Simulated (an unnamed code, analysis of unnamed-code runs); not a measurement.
# BaMg2Sb2(101): segregation of Ca_Mg, part 3 of 3

How does the energy of Ca_Mg change with depth under the (101) face of BaMg2Sb2? Model: a cell of 40 host atoms with 1 Mg taken out and 1 Ca put in, a symmetric slab with vacuum.

unnamed code; plane-wave PAW DFT, PBEsol and LDA; a slab with vacuum, neutral defects.

So far. Step 2 (The clean slab): On a dense mesh the slab's energy differs by 65 meV an atom, so the supercells take one more k-point along each vector. Step 3 (Does the supercell reconstruct?): Atoms end at most 0.11 Å from the small cell's positions, with the small cell's period kept: the change of k-points moves them, and the defects are built on these positions.

## 5. Energies and states (continued)

Level of this step: plane-wave PAW DFT, PBEsol, periodic cell with vacuum; single point of a neutral defect in a slab on the structure relaxed with PBEsol (unnamed code).

From eigenstates.tsv, first k-point; energies on the run's zero. The participation number counts the atoms that a state is spread over, of 40; bands count from 0.

| spin | band | energy (eV) | occupation | participation | largest share on | share |
| --- | --- | --- | --- | --- | --- | --- |
| both | 234 | 1.353 | 2.00 | 12.2 | Sb18 | 0.22 |
| both | 235 | 1.419 | 2.00 | 9.9 | Sb15 | 0.21 |
| both | 236 | 1.460 | 2.00 | 8.2 | Sb35 | 0.29 |
| both | 237 | 1.506 | 2.00 | 9.0 | Sb15 | 0.24 |
| both | 238 | 1.626 | 2.00 | 9.1 | Sb18 | 0.19 |
| both | 239 | 1.693 | 2.00 | 10.8 | Sb35 | 0.18 |
| both | 240 | 2.690 | 0.00 | 23.7 | Ba1 | 0.09 |
| both | 241 | 2.699 | 0.00 | 26.3 | Ba1 | 0.07 |
| both | 242 | 2.713 | 0.00 | 30.9 | Ba21 | 0.06 |
| both | 243 | 2.772 | 0.00 | 29.3 | Ba4 | 0.06 |
| both | 244 | 2.919 | 0.00 | 27.2 | Ba2 | 0.07 |

Under PBEsol, periodic cell with vacuum at the first k-point of a 2×3×1 Γ-centred mesh, the highest filled state is spread over 11 of 40 atoms, and the lowest empty one, 1.00 eV above it, is spread over 24 of 40 atoms.

Löwdin populations of the atoms near the centre, and their excess over far atoms of the same element, which can also hold differences between inequivalent host sites (the log counts sites from 0):

| atom | distance from the centre (Å) | electrons | excess |
| --- | --- | --- | --- |
| Ca9 | 0.12 | 8.563 | - |
| Sb39 | 2.98 | 16.718 | 0.085 |
| Sb19 | 2.98 | 16.718 | 0.085 |
| Sb17 | 3.06 | 16.700 | 0.067 |
| Sb20 | 3.14 | 16.714 | 0.082 |
| Mg31 | 3.52 | 8.743 | -0.031 |
| Mg11 | 3.53 | 8.743 | -0.030 |
| Mg12 | 3.66 | 8.820 | 0.046 |

Against the clean slab and Mg (hcp) and Ca (fcc):

| layer | depth (Å) | total moment (μB) | formation energy (eV) | against the deepest layer (eV) |
| --- | --- | --- | --- | --- |
| 1 | 1.76 | 0 | -0.49 | 0.18 |
| 2 | 4.90 | 0 | -0.67 | 0.00 |

## 6. The same structures under LDA

LDA on the same structures tests whether the order of the layers belongs to the functional.

layer2_M0.point.lda/input.yaml

```yaml
crystal:
  lattice:
    - [9.597078, 0.0, 0.0]
    - [2.39927, 9.198171, 0.0]
    - [0.0, 0.0, 27.0]
  atoms:
    - { symbol: Ba, position: [0.32246396, 0.95864788, 0.43242673] }
    - { symbol: Ba, position: [0.13072258, 0.72907245, 0.3007532] }
[... 6 atom lines left out ...]
    - { symbol: Ca, position: [0.36019497, 0.80762013, 0.58110852] }
[... 7 atom lines left out ...]
    - { symbol: Sb, position: [0.4368316, 0.50387562, 0.62336259] }
[... 1 atom line left out ...]
    - { symbol: Sb, position: [0.10209696, 0.81799329, 0.51432711] }
    - { symbol: Sb, position: [0.29732149, 0.06148575, 0.65429712] }
[... 10 atom lines left out ...]
    - { symbol: Mg, position: [0.68046521, 0.53138422, 0.56040718] }
[... 7 atom lines left out ...]
    - { symbol: Sb, position: [0.61351018, 0.81805372, 0.51411228] }
    - { symbol: Sb, position: [0.80257507, 0.03882822, 0.64934781] }
basis:
  ecutwfc: 420
  xc_grid: 2
hamiltonian:
  xc: lda
kpoints:
  mp_grid: { grid: [2, 3, 1] }
scf:
  occupations: { method: fermi_dirac, width: 0.01 }
  max_iter: 80
output:
  forces: true
  eigenvalues: true
  eigenstates: { localisation: true }
  populations: true
checkpoint:
  write: "../layer2_M0.point.lda.run"
  compress: false
  write_wavefunctions: false
  write_every: 100000
```

Started as:

```bash
$ dft run input.yaml --threads 8 --pin off --max-ram 18841MiB --backend cpu --events-out ev --progress --plain --runs-dir out
```

Numbers of over 12 decimals in the logs are rounded to 6 here.

What it wrote:

```text
[...]
Crystal: 40 atoms, lattice volume = 2383.440 Å³
Basis set: ecut = 420 eV, 46513 PW (Γ), exchange–correlation on 144×128×384 points (8 copies of the dense FFT grid, shifted against one another)
Bands: 288, of which v1, the nominal top of the filled ones, is band 240 counted from 1 (239 counted from 0)
Symmetry: 1 space group operations
[...]
k-points: 4 of 6 (time reversal used)
[...]
SCF iter   1: F=—  HF=-177931.075458 eV  |F-HF|=—  |Δ(HF+E_count)|=         —  Δρ=4.38e-3  dr2=5.72e-1  ethr=1.77e-3  ⟨swp⟩=10.2  Hψ=5585  notcnv=0  defer=112
[...]
SCF iter  11: F=-177930.928634 eV  HF=-177930.928634 eV  |F-HF|=3.87e-9  |Δ(HF+E_count)|=   9.87e-9  Δρ=3.93e-7  dr2=1.08e-8  ethr=2.08e-11  ⟨swp⟩=4.0  Hψ=2889  notcnv=0
SCF 1 converged in 11 iterations: F = -177930.928634 eV  dr2 = 1.08e-8
[...]
SCF converged after 11 iterations
[...]
[... 1 atom left out ...]
  atom  19  Sb     0.01227079    -0.05181324     0.03082331
  atom  20  Sb    -0.00096704    -0.07915843    -0.02919683
  [... 3 atoms left out ...]
  atom  24  Ba     0.01434118    -0.00146285     0.00100970
  [... 6 atoms left out ...]
  atom  31  Mg     0.00196805     0.01071637    -0.02427160
  [... 7 atoms left out ...]
  atom  39  Sb    -0.01169039    -0.05740452     0.03680545
  [... 1 atom left out ...]
  max |Σ_I F_I| component: 3.07e-5 eV/Å
--- Band table (eV) ---
[...]
[... further k-points left out ...]
--- Löwdin populations: 40 sites ---
  site symbol       q [e]
     0     Ba      8.4596
     1     Ba      8.4162
  [... 6 atoms left out ...]
     8     Ca      8.5630
  [... 1 atom left out ...]
    10     Mg      8.7505
    11     Mg      8.8275
  [... 4 atoms left out ...]
    16     Sb     16.6960
  [... 1 atom left out ...]
    18     Sb     16.7151
    19     Sb     16.7117
  [... 3 atoms left out ...]
    23     Ba      8.4613
  [... 6 atoms left out ...]
    30     Mg      8.7502
  [... 7 atoms left out ...]
    38     Sb     16.7156
  [... 1 atom left out ...]
  spilling = 0.012624 (of n_electrons = 480.000000)
[key lines of the parts left out:]
Free energy (F): -177930.928634 eV
Fermi energy:    1.947644 eV
```

It took 94 s on 8 threads of Arm Neoverse V1, shared host; peak memory 9.1 GiB.

Against the clean slab and Mg (hcp) and Ca (fcc):

| layer | depth (Å) | total moment (μB) | formation energy (eV) | against the deepest layer (eV) |
| --- | --- | --- | --- | --- |
| 1 | 1.76 | 0 | -0.54 | 0.20 |
| 2 | 4.90 | 0 | -0.74 | 0.00 |

The highest layer obtained now stands +0.20 eV from the deepest, against +0.18 eV before.

## 7. Outcome

```yaml
highest_less_deepest_of_the_layers_obtained_pbesol: 0.18 eV
layer_of_the_lowest_energy_pbesol: 2
highest_less_deepest_of_the_layers_obtained_lda: 0.20 eV
layer_of_the_lowest_energy_lda: 2
```

In words: Under PBEsol Ca_Mg is 0.18 eV higher in layer 1 than in layer 2, 4.9 Å down; that highest site lies 1.8 Å under the top atoms, so the outermost plane isn't tested. The functionals give the same layer as lowest. The clean slab's gap at this sampling is 0.81 eV. Limits: neutral states alone; one site a layer, which need not be the same crystallographic site in every layer, at most four layers; one defect on one side of the slab, 9.5 Å from its images and with no dipole correction; the deepest layer of so thin a slab is not yet bulk, and the thickness was not varied; the in-plane lattice is the database's, not relaxed here; no adsorbates, no temperature.

[Logs are printed without paths, hosts, clocks, repeated set-up lines and the standing remarks that a program may print on its own settings, such as how far it seeks lower states.]

[Hosts, paths, dates, database ids (printed as entryN), source tags and the programs' standing remarks are cut or masked in the printed files.]

[Maps of the electrostatic potential energy from the unnamed code leave out the sawtooth potential of an applied field or a dipole correction, so their vacuum need not be flat.]
